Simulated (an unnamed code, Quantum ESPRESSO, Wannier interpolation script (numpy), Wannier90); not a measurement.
# LiAg: spin Hall conductivity from Wannier functions, part 2 of 2

Aim: the intrinsic spin Hall conductivity of LiAg and its change with filling.

unnamed code; PBE, plane waves, spinors with spin–orbit coupling; Wannier interpolation.

So far. Step 2 (The state with spin–orbit coupling): The run, held to time reversal, converged; its Fermi energy lies at 10.34 eV on this program's zero. Step 3 (Overlaps and projections): The run wrote the overlaps, projections and energies for the next step.

## (5) A changed input

Level of this step: Wannier interpolation of PBE plane-wave DFT on spinors with spin-orbit coupling, norm-conserving fully relativistic potentials; rigid bands, intrinsic parts (Wannier interpolation script (numpy)).

The frozen window is ended under the Fermi energy on purpose, to show what it protects.

berry.in

```
seed = w
model = projections
fermi_energy = 10.33936
temperature = 100
threads = 2
electrons = 12
meshes = 32 32 32  68 68 68
reduce_mesh = true
outer_window = 4.01 49.11
subspace_iterations = 15
spread_steps = 150
start = atomic
l_leaves_out = 2 4  # p shells of the metals
broadening = 0.2
frozen_window = 4.01 9.84
bands_file = bands.tsv
path = 0 0 0  0 0.5 0  0.5 0.5 0  0 0 0  0.5 0.5 0.5  0 0.5 0
check_window = 1.5
```

Launch:

```sh
> python berry.py berry.in
```

Log:

```text
Wannier interpolation of Berry-phase quantities

 bands 76, functions 26, k-points 64 (4 4 4), neighbours 6
 states in the outer window: 54 to 62; frozen: 10 to 14
 subspace: Omega_I = 18.0712 A^2 after 15 iterations; least singular value of the projections 3.60e-02; spread descent 42 steps; share on the trial orbitals 0.9732
 total spread 29.6261 A^2
   n      centre (A)                     spread (A^2)
   1    0.0000    0.0000    0.0000     1.4097
   2    0.0000    0.0000    0.0000     1.4097
   3    0.0000    0.0000    0.0000     1.1443
   4    0.0000    0.0000    0.0000     1.1443
   5    0.0000    0.0000    0.0000     1.1443
   6    0.0000    0.0000    0.0000     1.1443
[...]
sums are averaged over 96 operations of the point group (48 with time reversal)
 Fermi level of the model for 12 electrons at 100 K: 10.3492 eV (+10 meV from the typed one)

 bands on the path within 1.5 eV of the Fermi level: miss against the run's own, r.m.s. 133.9 meV, largest 584 meV (226 levels)
 model ready after 8 s

 anomalous Hall conductivity at the Fermi level (S/cm)
   mesh            T = 0: yz          zx          xy    |  T: yz          zx          xy       seconds   points summed
   32   32   32          0.0         0.0         0.0  |         0.0         0.0         0.0      42.0     32768
   68   68   68          0.0         0.0         0.0  |         0.0         0.0         0.0      13.9     10560
 mesh 32 32 32: spin Hall z:xy x:yz y:zx     252.7     252.7     252.7; orbital    -473.0    -473.0    -473.0; Nernst   0.000   0.000   0.000
 mesh 68 68 68: spin Hall z:xy x:yz y:zx     249.8     249.8     249.8; orbital    -474.6    -474.6    -474.6; Nernst   0.000   0.000   0.000
 largest part removed by the averaging on the shifted mesh 32 32 32 (noise of model and mesh): ahc 0, shc 6, ohc 12

 at the Fermi level, T = 100 K: states below 12.002, density of states 0.469 /eV a cell
[...]
plasma energies xx yy zz (eV):    7.642    7.642    7.642
[...]
spin Hall conductivity ((hbar/e) S/cm); rows current, columns field
   x         0.0        0.0        0.0
             0.0        0.0      249.8
             0.0     -249.8        0.0
   y         0.0        0.0     -249.8
             0.0        0.0        0.0
           249.8        0.0        0.0
   z         0.0      249.8        0.0
          -249.8        0.0        0.0
             0.0        0.0        0.0
 orbital (atom-centred) Hall conductivity ((hbar/e) S/cm); rows current, columns field
   x         0.0        0.0        0.0
             0.0        0.0     -474.6
             0.0      474.6        0.0
   y         0.0        0.0      474.6
             0.0        0.0        0.0
          -474.6        0.0        0.0
   z         0.0     -474.6        0.0
           474.6        0.0        0.0
             0.0        0.0        0.0
[...]
done after 64 s
```

Wall time 65 s (2 threads of Arm Neoverse N1, shared host); peak memory 0.22 GiB; 2 min of CPU time.

Numbers from this step:

```
gauge-invariant spread                             : 18.07 Å²
miss along the path near the Fermi energy, r.m.s.  : 0.1339 eV
miss along the path near the Fermi energy, largest : 0.5839 eV
total spread                                       : 29.63 Å²
```

The miss along the path goes from 112 to 134 meV r.m.s. This model isn't held to the run's states at the Fermi energy, so its sums don't count.

## (6) A variant

One choice of the model is changed to see whether the results hang on it: another start of the spread descent.

berry.in, as its differences from that of step 5:

```diff
@@ -9,8 +9,8 @@
 outer_window = 4.01 49.11
+frozen_window = 4.01 13.34
 subspace_iterations = 15
 spread_steps = 150
-start = atomic
 l_leaves_out = 2 4  # p shells of the metals
 broadening = 0.2
-frozen_window = 4.01 9.84
+start = sp3
 bands_file = bands.tsv
```

Launch:

```sh
> python berry.py berry.in
```

Log:

```text
Wannier interpolation of Berry-phase quantities

 bands 76, functions 26, k-points 64 (4 4 4), neighbours 6
 states in the outer window: 54 to 62; frozen: 10 to 16
 subspace: Omega_I = 18.7336 A^2 after 15 iterations; least singular value of the projections 3.60e-02; spread descent 150 steps; share on the trial orbitals 0.9776
 total spread 24.0947 A^2
   n      centre (A)                     spread (A^2)
   1   -0.1976   -0.4706   -0.0666     1.0337
   2   -0.1976   -0.4706   -0.0666     1.0337
   3    0.1732    0.1726   -0.4533     1.0338
   4    0.1732    0.1726   -0.4533     1.0338
   5   -0.3642    0.3181    0.1781     1.0345
   6   -0.3642    0.3181    0.1781     1.0345
[...]
sums are averaged over 96 operations of the point group (48 with time reversal)
 Fermi level of the model for 12 electrons at 100 K: 10.1962 eV (-143 meV from the typed one)

 bands on the path within 1.5 eV of the Fermi level: miss against the run's own, r.m.s. 81.6 meV, largest 306 meV (246 levels)
 model ready after 15 s

 anomalous Hall conductivity at the Fermi level (S/cm)
   mesh            T = 0: yz          zx          xy    |  T: yz          zx          xy       seconds   points summed
   32   32   32          0.0         0.0         0.0  |         0.0         0.0         0.0      42.7     32768
   68   68   68          0.0         0.0         0.0  |         0.0         0.0         0.0      14.1     10560
 mesh 32 32 32: spin Hall z:xy x:yz y:zx     227.1     227.1     227.1; orbital    -543.3    -543.3    -543.3; Nernst   0.000   0.000   0.000
 mesh 68 68 68: spin Hall z:xy x:yz y:zx     227.9     227.9     227.9; orbital    -537.6    -537.6    -537.6; Nernst   0.000   0.000   0.000
 largest part removed by the averaging on the shifted mesh 32 32 32 (noise of model and mesh): ahc 1, shc 10, ohc 12

 at the Fermi level, T = 100 K: states below 12.001, density of states 0.588 /eV a cell
[...]
plasma energies xx yy zz (eV):    7.064    7.064    7.064
[...]
spin Hall conductivity ((hbar/e) S/cm); rows current, columns field
   x         0.0        0.0        0.0
             0.0        0.0      227.9
             0.0     -227.9        0.0
   y         0.0        0.0     -227.9
             0.0        0.0        0.0
           227.9        0.0        0.0
   z         0.0      227.9        0.0
          -227.9        0.0        0.0
             0.0        0.0        0.0
 orbital (atom-centred) Hall conductivity ((hbar/e) S/cm); rows current, columns field
   x         0.0        0.0        0.0
             0.0        0.0     -537.6
             0.0      537.6        0.0
   y         0.0        0.0      537.6
             0.0        0.0        0.0
          -537.6        0.0        0.0
   z         0.0     -537.6        0.0
           537.6        0.0        0.0
             0.0        0.0        0.0
[...]
done after 71 s
```

The job ended after 72 s (2 threads; peak memory 0.22 GiB).

Read from the output:

* gauge-invariant spread: 18.73 Å²
* miss along the path near the Fermi energy, r.m.s.: 0.08158 eV
* miss along the path near the Fermi energy, largest: 0.3057 eV
* total spread: 24.09 Å²

The miss along the path goes from 112 to 82 meV r.m.s. That is beyond the limits, so its sums don't count.

## (7) Results

* Hall conductivities: none obtained

No Hall value is taken from this chain: the model missed its limits, as told above.

[Logs and program files are shortened in this print: banners, set-up blocks, solver, clock and traceback lines can be left out without a mark of their own.]

[Logs are printed without paths, hosts, clocks, repeated set-up lines and the standing remarks that a program may print on its own settings, such as how far it seeks lower states.]

[Hosts, paths, dates, database ids (printed as entryN), source tags and the programs' standing remarks are cut or masked in the printed files.]

[Where a cell is said to come from a database of computed structures, the database is the Materials Project.]

[Lattice constants of own cells that a recipe calls measured were typed without a cited source.]

[This study's Quantum ESPRESSO runs used version 7.5.]
